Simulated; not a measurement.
# Electronic dielectric constant of α-quartz under uniform expansion: three fixed-polarisability rules and the implied change of polarisability

## Problem

The optical path through a quartz plate under load depends on its thickness and on its refractive index. A common estimate of the index change treats each formula unit as a dipole of fixed polarisability, so that only the number of dipoles per volume changes. This is tested here for α-quartz, SiO₂ in space group P3₁21, with three formula units in the cell.

The cell is expanded uniformly while the atoms keep their fractional positions. The electronic dielectric constant ε is computed at both volumes with the PBE functional, from independent-particle transitions without local fields. Quartz is uniaxial, and ε is the mean of the principal values. Starting structures of one or more of the runs came from the Crystallography Open Database.

| quantity | symbol | value | unit | origin |
| --- | --- | --- | --- | --- |
| volume per formula unit, reference cell | V_1 | 37.73 | Å³ | from the cell |
| electronic dielectric constant there, mean of the principal values (independent particles, no local fields) | ε_1 | 2.565 | – | computed [1] |
| volume per formula unit, scaled cell | V_2 | 39.24 | Å³ | from the cell |
| computed constant at the second volume, used only to infer the change of polarisability | ε_2 | 2.580 | – | computed [1] |
| least direct gap at the first volume | E(g,1) | 6.31 | eV | computed [1] |
| least direct gap at the second volume | E(g,2) | 5.99 | eV | computed [1] |

[1] Computed: unnamed code, DFT, PBE, plane-wave PAW, default files, scalar-relativistic, independent-particle optical response without local fields.

(a) Derive the relation between ε, the polarisability α and the volume V per formula unit, with and without the Lorentz local field. Compare the resulting density dependence with that of the Gladstone-Dale rule.

(b) From ε₁ alone, predict ε at V₂ by each of the three rules.

(c) Find the polarisability implied at each volume, and the exponent Λ in α ∝ V^Λ.

(d) Decide whether the local field or the fixed polarisability is responsible for the misses, and what the result says about quartz under pressure.

## From a dipole to a dielectric constant

In Gaussian units, one dipole per formula unit gives the polarisation

P = (α/V) E_loc, with E_loc = E + bP

Lorentz's value of b comes from cutting a sphere of radius R around the dipole. The charge on the cavity wall produces at the centre a field along P of

∫₀^π (P cos θ / R²) cos θ · 2πR² sin θ dθ = 2πP · (2/3) = 4πP/3

The dipoles inside the sphere are taken to contribute nothing. That holds for point dipoles on cubic sites; for trigonal quartz, with its extended bond charge, it is an approximation. Setting b = 0 drops the local field altogether.

Solving for P and using ε = 1 + 4πP/E gives

ε − 1 = 4π(α/V) / (1 − bα/V)

For b = 0, V(ε − 1) = 4πα, which is the Drude form. For b = 4π/3, write x = 4πα/(3V). Then ε − 1 = 3x/(1 − x) and ε + 2 = 3/(1 − x), so that

(ε − 1)/(ε + 2) = x = 4πα/(3V)

ε = (1 + 2x)/(1 − x)

With α fixed, V(ε − 1)/(ε + 2) is constant: the Lorentz-Lorenz rule. The Gladstone-Dale rule, that V(n − 1) is constant with n = √ε, is empirical.

Differentiating each rule with respect to the logarithm of the density ρ ∝ 1/V gives

Drude: dε/d ln ρ = ε − 1 = (n − 1)(n + 1)

Gladstone-Dale: dε/d ln ρ = 2n(n − 1)

Lorentz-Lorenz: dε/d ln ρ = (ε − 1)(ε + 2)/3

All three slopes are positive and reduce to ε − 1 when ε is close to one. The Gladstone-Dale slope exceeds the Drude slope by (n − 1)². The Lorentz-Lorenz slope exceeds the Gladstone-Dale slope by (n − 1)²(n² + 2n − 2)/3, which is also positive for n > 1. Gladstone-Dale therefore always lies between the other two.

## Diluting fixed dipoles

The density ratio is

ρ₂/ρ₁ = V₁/V₂ = 37.73 Å³ / 39.24 Å³ = 0.9615

For Lorentz-Lorenz, the factor x is found at the first volume and scaled with the density:

x₁ = (2.565 − 1)/(2.565 + 2) = 0.3428

x₂ = 0.3428 × 0.9615 = 0.3296

ε_LL = (1 + 2 × 0.3296)/(1 − 0.3296) = 2.475

The Drude form gives

ε_D = 1 + (2.565 − 1) × 0.9615 = 2.505

For Gladstone-Dale, the index less one is scaled:

√2.565 − 1 = 0.6016

0.6016 × 0.9615 = 0.5784

ε_GD = (1 + 0.5784)² = 2.491

## The polarisability that the computed constants require

Here the second computed constant enters as an input. The Lorentz-Lorenz relation, solved for α, gives

α₁ = 3V₁x₁/(4π) = 3 × 37.73 Å³ × 0.3428/(4π) = 3.088 Å³

α₂ = [3V₂/(4π)] (ε₂ − 1)/(ε₂ + 2) = 9.368 Å³ × (2.580 − 1)/(2.580 + 2) = 3.232 Å³

If α ∝ V^Λ, then

Λ = ln(α₂/α₁)/ln(V₂/V₁) = ln(3.232/3.088)/ln(39.24/37.73) = 0.04558/0.03924 = 1.2

A fixed dipole has Λ = 0. For Λ = 1 the ratio α/V is constant and ε does not change with volume.

## Why the fixed dipole fails

| quantity | model | reference value | unit | model less reference |
| --- | --- | --- | --- | --- |
| Lorentz-Lorenz, against the calculation at the second volume | 2.475 | 2.580 (a) | – | −0.10 (−4.1 %) |
| Drude form, against the calculation at the second volume | 2.505 | 2.580 (a) | – | −0.075 (−2.9 %) |
| Gladstone-Dale, against the calculation at the second volume | 2.491 | 2.580 (a) | – | −0.089 (−3.4 %) |

(a) Full calculation, as in [1].

The reference is the same kind of calculation that gave ε₁, not a measurement. Misses of a few per cent look modest, but the rules get the sign of the change wrong. They predict that ε falls on expansion by 0.060 to 0.090, whereas the computed constant rises by 0.015. The Drude form comes closest only because it predicts the smallest change.

The comparison shows that the choice of local field is not the main cause. The three predictions span 0.030, while even the smallest miss is 0.075. What fails is the fixed polarisability, which must grow by 0.144 Å³, or about 5 %, for a volume increase of about 4 %. Because the reference calculation omits local fields, α is an effective quantity. Defining it by the Drude form instead would multiply Λ − 1 by about (ε + 2)/3, roughly 1.5, without changing its sign.

The computed gaps point to the mechanism. In Penn's picture, ε − 1 ∝ 1/(V E_P²), where E_P is an average gap. The computed rise of ε requires E_P to fall by roughly 2.4 %; a fall of about 2 % would leave ε unchanged. The least direct gap falls by 0.32 eV, about 5 %. It is not the average gap, but it moves in the required direction and by more than enough. It can thus be argued that stretching the Si–O bonds lowers the excitation energies and outweighs the dilution.

That Λ is near one is firmer than that it exceeds one. An error of 0.01 in one dielectric constant that the other does not share moves Λ by about 0.1. There is also a systematic doubt: PBE gaps of oxides are too small. Raising E_P by the same energy at both volumes would reduce its relative fall, and an increase of about one quarter would bring Λ down to one. Electron-hole attraction, also omitted, acts on the static constant in the opposite direction, so the sign of the small computed change remains open.

For quartz in a pressure cell, the constraint on the atoms matters more. Uniform scaling forces every bond to change length by about 1.3 % here. Real quartz takes up much of its volume change by rotating nearly rigid SiO₄ tetrahedra, which alters the bonds far less, and its measured index rises under pressure. The fixed-dipole rules therefore give the right sign for the real material, though this test does not establish their size. The exponent found here describes a uniformly scaled lattice and should not be used to predict the pressure dependence of a quartz plate.

Measured cost of this study's runs, whether or not they are used above (SCF and optical response, PBE, SiO2, 9 atoms, k-mesh 6×6×5, cutoff 420 eV, dense mesh 6×6×4): 2 runs, 27 s each, on 4 threads of Intel Xeon Platinum 8375C at 2.90GHz (Ice Lake), shared host.
